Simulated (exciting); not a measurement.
# Sn L₃-edge absorption of SnS2 (Berndtite-2T), all-electron BSE, part 3 of 3

How far do the exchange and direct terms reshape the Sn L₃ edge of SnS2 (Berndtite-2T)?

exciting sodium; X-ray absorption, core-level Bethe-Salpeter equation, exchange and statically screened direct term, Tamm-Dancoff, all-electron LAPW+lo PBEsol.

So far. Step 6 (Exchange alone): Maxima (height): 1.2 eV (0.24), 9.4 eV (0.70) and 18.0 eV (1.08). The spectrum is that of the independent-particle run within 1 %. Step 7 (Direct term alone): Maxima (height): 8.2 eV (0.80) and 16.3 eV (1.00). The spectrum is that of the singlet run within 1 %.

The database entry behind the starting cell differs from later determinations by our own check (c about 0.5 % short), so it need not match the best structure at ambient conditions.

## Step 8: Local-field cutoff

Changed against the first singlet run: cutoff of the screened term (bohr⁻¹) from 3 to 1.5 and cutoff of the exchange term (bohr⁻¹) from 2 to 1.5.

Contents of input.xml:

```
<input>
  <title>SnS2</title>
  <structure speciespath="." autormt="false" epslat="1.0e-5">
    <crystal>
      <basevect>6.8767133663 0.0000000000 0.0000000000</basevect>
      <basevect>-3.4383566831 5.9554084698 0.0000000000</basevect>
      <basevect>0.0000000000 0.0000000000 11.0889128973</basevect>
    </crystal>
    <species speciesfile="Sn.xml" rmt="2.300">
      <atom coord="0.0000000000 0.0000000000 0.0000000000"/>
    </species>
    <species speciesfile="S.xml" rmt="2.300">
      <atom coord="0.6666666667 0.3333333333 0.7500000000"/>
      <atom coord="0.3333333333 0.6666666667 0.2500000000"/>
    </species>
  </structure>
  <groundstate do="skip" xctype="GGA_PBE_SOL" ngridk="5 5 2" rgkmax="7" gmaxvr="14" nempty="8" swidth="0.001" maxscl="100" epsengy="1e-5"/>
  <xs xstype="BSE" ngridk="5 5 2" ngridq="5 5 2" vkloff="0.097 0.273 0.493" rgkmax="7" nempty="29" gqmax="1.5" lmaxapwwf="5" lmaxemat="3" broad="0.05071" tevout="true">
    <energywindow intv="141.134 142.751" points="439"/>
    <screening screentype="full" nempty="50"/>
    <BSE xas="true" xasspecies="1" xasatom="1" xasedge="L3" bsetype="singlet" nstlxas="1 25"/>
    <qpointset>
      <qpoint>0 0 0</qpoint>
    </qpointset>
    <plan>
      <doonly task="xsgeneigvec"/>
      <doonly task="screen"/>
      <doonly task="scrcoulint"/>
      <doonly task="exccoulint"/>
    </plan>
  </xs>
</input>
```

Contents of input.xml for the last start (plan only):

```
  <plan>
    <doonly task="bse"/>
  </plan>
```

Launch:

```
> OMP_NUM_THREADS=1 mpirun -n 2 exciting
> OMP_NUM_THREADS=2 exciting
```

Numbers of over 12 decimals in the logs are rounded to 6 here.

Log:

```text
| EXCITING SODIUM started for task xsgeneigvec ( 301)                          =
One-shot GS runs for BSE calculations
One-shot GS runs for k+qmt/2 grids
Info(xsgeneigvec): Generating eigenvectors for Q-point      1
Info(xsgeneigvec): Generation of eigenvectors finished
| EXCITING SODIUM started for task screen ( 430)                               =
Info(screenlauncher): Calculating screening for unshifted q-grid.
Info(screenlauncher): Number of q points:      10
Info(screenlauncher): lowest (partially)  unoccupied state:     17
[...]
Info(setup_bse_block): Setting up RR part of hamiltonian
Info(setup_bse_block): Singlet spin state
Info(bse): Diagonalizing RR Hamiltonian (TDA)
Info(bse): Invoking Lapack routine ZHEEVR
      5000 eigen solutions found in the interval:
         i1=       1 i2=    5000
Info(bse): Writing excition energies and oscillator strengths to text file.
Info(makespectrum_dist): Making spectrum using formula for coupling with time reversed AR basis.
Info(makespectrum_dist): Using formalism for vanishing momentum transfer.
Info(writederived): Writing quantities derived from the macroscopic dielectric function.
Info(bselauncher): Spectrum finished for iqmt=  1
Info(bselauncher): All done for BSE type singlet
```

It took 6.8 min on 2 MPI ranks of Arm Neoverse V2, shared host.

These settings are cheaper. Against the singlet run the r.m.s. difference is 2 %. The first bright state moves from -0.99 to -1.15 eV. The kernels miss the short-range part of the Coulomb interaction, its components above their cutoff.

```csv
E (eV),first run,this run
-8.0,0.03,0.03
-7.0,0.04,0.03
-6.0,0.04,0.04
-5.0,0.05,0.05
-4.0,0.07,0.07
-3.0,0.10,0.10
-2.0,0.16,0.17
-1.0,0.25,0.24
0.0,0.26,0.24
1.0,0.25,0.24
2.0,0.29,0.27
3.0,0.42,0.39
4.0,0.63,0.59
5.0,0.73,0.71
6.0,0.72,0.72
7.0,0.76,0.76
8.0,0.80,0.80
9.0,0.79,0.79
10.0,0.76,0.76
11.0,0.76,0.77
12.0,0.81,0.81
13.0,0.84,0.85
14.0,0.86,0.87
15.0,0.93,0.94
16.0,1.00,1.01
17.0,0.97,0.99
18.0,0.90,0.91
19.0,0.81,0.83
```

## Step 9: From independent particles to the full kernel

```csv
level,curve passes 0.15 (eV),highest maximum (eV),its height
IP,-0.4,18.0,1.08
RPA,-0.4,18.0,1.08
direct only,-2.2,16.3,1.00
singlet,-2.2,16.3,1.00
```

```csv
E (eV),IP,RPA,direct only,singlet
-8.0,0.02,0.02,0.03,0.03
-7.0,0.03,0.03,0.04,0.04
-6.0,0.03,0.03,0.04,0.04
-5.0,0.04,0.04,0.05,0.05
-4.0,0.04,0.04,0.07,0.07
-3.0,0.05,0.05,0.10,0.10
-2.0,0.07,0.07,0.16,0.16
-1.0,0.11,0.11,0.25,0.25
0.0,0.18,0.18,0.26,0.26
1.0,0.24,0.24,0.25,0.25
2.0,0.23,0.23,0.29,0.29
3.0,0.24,0.24,0.42,0.42
4.0,0.33,0.33,0.63,0.63
5.0,0.47,0.47,0.73,0.73
6.0,0.56,0.56,0.72,0.72
7.0,0.62,0.62,0.76,0.76
8.0,0.67,0.67,0.80,0.80
9.0,0.70,0.70,0.79,0.79
10.0,0.70,0.70,0.76,0.76
11.0,0.69,0.69,0.76,0.76
12.0,0.71,0.71,0.81,0.81
13.0,0.77,0.77,0.84,0.84
14.0,0.80,0.80,0.86,0.86
15.0,0.86,0.86,0.93,0.93
16.0,0.96,0.96,1.00,1.00
17.0,1.06,1.06,0.97,0.97
18.0,1.08,1.08,0.90,0.90
19.0,1.05,1.05,0.81,0.81
```

## Step 10: Summary of results

| Quantity | Value |
| --- | --- |
| absorber and edge | Sn L₃, atom 1 |
| surroundings | 6 S at 2.56 Å (octahedral, site symmetry -3m) |
| first bright state | -0.99 eV from the Kohn–Sham onset, on this mesh |
| highest maximum | 16.3 eV |
| cost of the BSE run | 15 min on 2 MPI ranks of Arm Neoverse V2, shared host; the last task ran on as many threads |

In words: Is a core exciton bound? Yes on this mesh: the first bright state (over 5 % of the brightest) lies at -0.99 eV from the Kohn–Sham onset. Exchange alone changes the independent-particle spectrum by 0.0 % r.m.s. Leaving exchange out of the full kernel changes the spectrum by 0.0 % r.m.s. A mesh of 50 points doesn't converge binding energies, and fine structure above the first lines is partly noise of the mesh. The kernel cutoff is low for a compact core orbital, so the effect of exchange is a lower bound. The zero comes from the shifted mesh, which comes near the band minimum without meeting it. The conduction states carry no spin here, so the exchange coupling to the spinor core hole is only partly held. This core level is treated alone, with no coupling to its spin–orbit partner. The Kohn–Sham onset, 3852 eV, is no photon energy (tabulated edge of the element: 3929 eV): the scale needs a rigid shift. Bands and screening come from semilocal DFT, whose small gap overscreens. Vibrations and energy-dependent lifetimes are left out. The structure is a published determination, not relaxed.

[Banner, clock and machine lines of the logs are left out without a mark of their own.]

[Logs are printed without paths, hosts, clocks, repeated set-up lines and the standing remarks that a program may print on its own settings, such as how far it seeks lower states.]

[Hosts, paths, dates, database ids (printed as entryN), source tags and the programs' standing remarks are cut or masked in the printed files.]
